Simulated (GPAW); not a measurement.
# Bands by layer and vacuum level of the (111) face of fcc Ag (6-atom slab), part 3 of 3

How far below the vacuum do the levels of the (111) face of fcc Ag (6-atom slab) lie, and where along the normal do they sit? Spin–orbit coupling is left out of the bands unless a step names it.

What experiments report for this system:
- Work function, clean surface: 4.62 eV (UPS secondary electron cut-off; sputtered and annealed single-crystal surface; 295 K). “Impact of fluorination on interface energetics and growth of pentacene on Ag(111)”, 2020, pmc:7492695.
- Work function, clean Ag(111) surface: 4.48 eV (secondary electron cutoff, synchrotron photoelectron spectroscopy; single crystal cleaned by Ar+ sputtering and annealing in UHV). “Robust Dipolar Layers between Organic Semiconductors and Silver for Energy-Level Alignment”, 2024, pmc:11009919.
- Work function, clean Ag(111): 4.72 eV (photoelectric measurement; bulk Ag crystal face, literature value; Literature value quoted for comparison with 3D Ag islands). Quoted in “Spatial inhomogeneity and temporal dynamics of a 2D electron gas in interaction with a 2D adatom gas”, 2017, pmc:5587567.

GPAW 26.7.0; DFT, PBEsol, PAW datasets of GPAW, plane waves, scalar-relativistic.

So far, work function, upper face (eV): step 2 (relaxing the atoms) 4.56; step 3 (layer-resolved bands, DOS and potential) 4.59.

## Step 4: Core levels by total-energy differences

System of this step: Ag. The cell holds 24 atoms: 24 Ag. Its edges and angles: a = 5.778 Å, b = 5.778 Å, c = 24.794 Å, α = 90.0°, β = 90.0°, γ = 60.0°. It derives from Ag. How the cell was made: stoichiometric; both faces alike. Regions: L1, 4 atoms (4 Ag); L2, 4 atoms (4 Ag); L3, 4 atoms (4 Ag); mid, 4 atoms (4 Ag); rest, 8 atoms (8 Ag). Vacuum lies along c.

Core levels are what XPS measures. Each chosen atom gets a core hole in a self-consistent pass of its own, in a cell repeated 2×2×1 to part the hole from its images.

File run.py:

```python
import json
import numpy as np
from ase import Atoms
from ase.parallel import paropen
from gpaw import GPAW, PW, FermiDirac, Mixer, MixerDif, setup_paths

setup_paths.insert(0, '.')
atoms = Atoms(['Ag', 'Ag', 'Ag', 'Ag', 'Ag', 'Ag', 'Ag', 'Ag', 'Ag', 'Ag', 'Ag', 'Ag', 'Ag', 'Ag', 'Ag', 'Ag', 'Ag', 'Ag', 'Ag', 'Ag', 'Ag', 'Ag', 'Ag', 'Ag'],
              cell=[[5.77777, 0.0, 0.0], [2.888884, 5.003696, 0.0], [0.0, 0.0, 24.793823]],
              scaled_positions=[[1e-06, 1e-06, 0.732406], [1e-06, 0.500001, 0.732406], [0.500001, 1e-06, 0.732406], [0.500001, 0.500001, 0.732406], [0.166673, 0.166673, 0.639971], [0.166673, 0.666673, 0.639971], [0.666673, 0.166673, 0.639971], [0.666673, 0.666673, 0.639971], [0.333334, 0.333334, 0.547568], [0.333334, 0.833334, 0.547568], [0.833334, 0.333334, 0.547568], [0.833334, 0.833334, 0.547568], [0.0, 0.0, 0.452432], [0.0, 0.5, 0.452432], [0.5, 0.0, 0.452432], [0.5, 0.5, 0.452432], [0.166672, 0.166672, 0.360022], [0.166672, 0.666672, 0.360022], [0.666672, 0.166672, 0.360022], [0.666672, 0.666672, 0.360022], [0.333328, 0.333328, 0.267581], [0.333328, 0.833328, 0.267581], [0.833328, 0.333328, 0.267581], [0.833328, 0.833328, 0.267581]],
              pbc=(True, True, True))
params = dict(mode=PW(420),
              xc='PBEsol',
              kpts={'size': (6, 6, 1), 'gamma': True},
              occupations=FermiDirac(0.05),
              nbands=-8,
              maxiter=200,
              txt='gs.txt',
              mixer=Mixer(0.05, 8, 80))
atoms.calc = calc = GPAW(**params)
atoms.get_potential_energy()
ef = calc.get_fermi_level()
nk, ns = len(calc.get_ibz_k_points()), calc.get_number_of_spins()
out = dict(free=atoms.get_potential_energy(force_consistent=True), ef=ef, nel=calc.get_number_of_electrons(), cell=atoms.cell[:], frac=atoms.get_scaled_positions(wrap=False),
           eig=[[calc.get_eigenvalues(k, s) for k in range(nk)] for s in range(ns)], forces=atoms.get_forces(apply_constraint=False))
out['v'] = calc.get_electrostatic_potential().mean(axis=(0, 1))
out['site_potential'] = calc.get_atomic_electrostatic_potentials()
e0 = out['free'] + calc.get_reference_energy()
out['levels'] = {}
for i in [0, 4, 8, 12]:
    hole = atoms.copy()
    hole.calc = GPAW(**{**params, 'charge': -1, 'txt': f'hole{i}.txt', 'setups': {**params.get('setups', {}), i: 'hole' + params.get('setups', {}).get(atoms[i].symbol, '')}})
    out['levels'][i] = hole.get_potential_energy(force_consistent=True) + hole.calc.get_reference_energy() - e0
    with paropen('out.json', 'w') as f:
        json.dump(out, f, default=lambda a: a.tolist())
```

On the command line:

```console
$ gpaw-setup -f PBEsol Ag > setup.log
$ gpaw-setup -f PBEsol --core-hole=3d,1.0 --name=hole Ag > setup.log
$ OMP_NUM_THREADS=1 mpirun -n 8 gpaw python run.py > run.log
```

Numbers of over 12 decimals in the logs are rounded to 6 here.

Output:

```text
__  _  _
 | _ |_)|_||  |
 |__||  | ||/\| - 26.7.0

units:  Angstrom and eV
cores:  8
OpenMP: True

Versions:

Paths:

Git-hashes:

OMP_NUM_THREADS: 1

Environment variables:
  GPAW_CPUPY:          False
  GPAW_DEBUG:          False
  GPAW_MPI_BACKEND:    cgpaw
  GPAW_MPI_OPTIONS:    None
  GPAW_NO_C_EXTENSION: False
  GPAW_NO_GPU_MPI:     False
  GPAW_TRACE:          False
  GPAW_USE_GPUS:       False

Input parameters:
  mode=PW(ecut=420.0),
  kpts=MonkhorstPack(size=(6, 6, 1), gamma=True),
  maxiter=200,
  mixer=Pulay(name='pulay', nmaxold=8, beta=0.05, weight=80, sigma=0.015, g_ss=None),
  nbands=-8,
  occupations=Occupations(name='fermi-dirac', width=0.05, fixmagmom=False),
  xc=XC(name='PBEsol')

Diagonalizing LCAO Hamiltonian
Converting LCAO to pw mode

            Ag      Ag
       Ag     Ag
                Ag      Ag

           Ag      AgAg     Ag

[...]
Ag     AgAg      Ag

[...]
Ag     Ag
               Ag      Ag

Atoms  # Å, Bohr magnetons
|    | symbol |        x |        y |         z |    initial magnetic moments |
|----|--------|----------|----------|-----------|-----------------------------|
|  0 |     Ag | 0.000009 | 0.000005 | 18.159145 | ( 0.0000,  0.0000,  0.0000) |
|  1 |     Ag | 1.444451 | 2.501853 | 18.159145 | ( 0.0000,  0.0000,  0.0000) |
|  2 |     Ag | 2.888894 | 0.000005 | 18.159145 | ( 0.0000,  0.0000,  0.0000) |
[...]
| 22 |     Ag | 5.777723 | 1.667872 |  6.634356 | ( 0.0000,  0.0000,  0.0000) |
| 23 |     Ag | 7.222165 | 4.169720 |  6.634356 | ( 0.0000,  0.0000,  0.0000) |

Unit cell  # Å
| periodic |        x |        y |         z |   lengths |    angles |
|----------|----------|----------|-----------|-----------|-----------|
|      yes | 5.777770 | 0.000000 |  0.000000 |  5.777770 | 90.000000 |
|      yes | 2.888884 | 5.003696 |  0.000000 |  5.777770 | 90.000000 |
|      yes | 0.000000 | 0.000000 | 24.793823 | 24.793823 | 60.000011 |

Number of symmetries: 1
Symmetry operations  # r_c * U_cc + t_c -> r_c
|   | kind |            matrix            |
|---|------|------------------------------|
| 0 |  E   |  1, 0, 0,  0, 1, 0,  0, 0, 1 |

BZ-sampling:
  Number of BZ points: 36
  Number of IBZ points: 20

  Monkhorst-Pack size: [6, 6, 1]
  Monkhorst-Pack shift: [0.083333, 0.083333, 0.0]

K-points  # in reciprocal-cell coordinates
|     |                                coordinates |     weight |
|-----|--------------------------------------------|------------|
|   0 | (  0.00000000,   0.00000000,   0.00000000) | 0.02777778 |
|   1 | (  0.00000000,   0.16666667,   0.00000000) | 0.05555556 |
|   2 | (  0.00000000,   0.33333333,   0.00000000) | 0.05555556 |
[...]
|   4d | 10.000 |      -7.455 |    1.180 |
    |    s |        |      22.795 |    1.286 |
    |    d |        |      19.756 |    1.180 |

    Using partial waves for Ag as LCAO basis

Reference energy: -3468695.221850  # eV

eigensolver:
  PPCG
  Converge bands: occupied
  niter=2

density mixing:
  Pulay-Mixer
  Linear mixing parameters: 0.05
  Old densities: 8
  Fourier metric: weight=80, sigma=0.015

occupation numbers:
  Fermi-Dirac:
    width: 0.0500  # eV

poisson solver:
  ecut: 3360.0  # eV

xc functional:
  name: PBEsol with 2 nearest neighbor stencil

Initialization done in: 16.729 s

convergence criteria:
- Maximum [total energy] change in last 3 cyles: 0.0005 eV / valence electron
- Maximum integral of absolute [dens]ity change: 0.0001 electrons / valence electron
- Maximum integral of absolute [eigenst]ate change: 4e-08 eV^2 / valence electron
maximum number of iterations: 200

SCF iterations
|iter     |     time |      energy | eigst |  dens |
|---------|----------|-------------|-------|-------|
|iter:   1|       0s |  -84.927597 | -0.25 |       |
|iter:   2|      27s |  -83.500061 | -1.53 | -1.31 |
|iter:   3|      54s |  -78.829261 | -1.11 | -1.36 |
|iter:   4|      81s |  -78.690159 | -2.39 | -1.98 |
|iter:   5|     108s |  -78.662660c| -2.98 | -2.02 |
|iter:   6|     135s |  -78.566556c| -3.11 | -2.05 |
|iter:   7|     162s |  -78.531697c| -3.28 | -2.36 |
[...]
|iter:  11|     270s |  -78.522154c| -4.89 | -3.69 |
|iter:  12|     299s |  -78.522242c| -5.20 | -3.70 |
|iter:  13|     327s |  -78.522206c| -5.65 | -4.11c|
|iter:  14|     356s |  -78.522214c| -6.01 | -4.41c|
|iter:  15|     383s |  -78.522223c| -6.32 | -4.47c|
[...]
|iter:  19|     494s |  -78.522254c| -7.15 | -5.26c|
|iter:  20|     514s |  -78.522254c| -7.27 | -5.29c|
|iter:  21|     530s |  -78.522253c| -7.45c| -5.39c|

Converged in 21 steps
SCF loop duration: 558.873 s (26.613 s/step)
Energy contributions relative to reference atoms: (reference = -3468695.221850)

Energy contributions:
  Kinetic:         -67.461638
  Coulomb:          33.997202
  Zero:              5.076478
  External:          0.000000
  Xc:              -50.106226
  Entropy:          -0.056138
  Spinorbit:         0.000000
  ----------------------------
  Free energy:     -78.550322
  Extrapolated:    -78.522253

dipole moment: (-108.560502, -62.677447, 0.000104)  # |e|*Ang

Fermi level: 2.702
Eigenvalues  # (at kpt = [0.000, 0.000, 0.000])
| band index |      eig [eV] | occ [0-2] |
|------------|---------------|-----------|
|          0 |       -52.799 |     2.000 |
|        ... |               |           |
|        193 |         0.036 |     2.000 |
|        194 |         0.036 |     2.000 |
[...]
|        208 |         3.908 |     0.000 |
|        ... |               |           |
|        211 |         4.223 |     0.000 |

No gap
No difference between direct/indirect transitions

Forces  # eV/Ang
|        x |        y |        z |
|----------|----------|----------|
|  0.00004 |  0.00002 |  0.03988 |  # Ag   0
|  0.00004 |  0.00002 |  0.03988 |  # Ag   1
|  0.00004 |  0.00002 |  0.03988 |  # Ag   2
[...]
|  0.00001 |  0.00001 | -0.03930 |  # Ag  22
|  0.00001 |  0.00001 | -0.03930 |  # Ag  23

Force computation time: 6.442  # s
```

Run time: 46 min. Hardware: 8 MPI ranks of Arm Neoverse V1, shared host.

The run was cut off at its time limit.

## Step 5: Results

```yaml
work_function: 4.59 eV
states_held_at_the_top: -2.60 eV at M (50 % on each face)
```

The Fermi level of the (111) face of fcc Ag (6-atom slab) lies 4.59 eV below the vacuum. 1 level of weight over 0.3 between −3.0 and 3.0 eV at the labelled points keeps to the outer layers (over 36 % in the top region, under 6 % in the middle), as surface states do (in so thin a slab a quantum-well level with a node in the middle can look the same); it lies at -2.60 eV (M). Against experiment, the work function is 4.59 eV here and 4.62 eV measured (“Impact of fluorination on interface energetics and growth of pentacene on Ag(111)”, 2020, pmc:7492695), alike to 0.05 eV. Papers on this face give 4.48 to 4.72 eV, so a single measurement carries that much doubt. Small or evenly spaced maxima in the DOS and spectra can be ripples of the k-mesh or the slab's few quantum-well levels. Spin–orbit coupling is left out, which matters for the heavy atoms here. The slab's own atoms span 11.5 Å, so bulk bands appear as a few quantum-well levels, and states of the two faces can mix.

[Logs are printed without paths, hosts, clocks, repeated set-up lines and the standing remarks that a program may print on its own settings, such as how far it seeks lower states.]

[Hosts, paths, dates, database ids (printed as entryN), source tags and the programs' standing remarks are cut or masked in the printed files.]

[Maps of the electrostatic potential energy from the unnamed code leave out the sawtooth potential of an applied field or a dipole correction, so their vacuum need not be flat; work functions include it.]
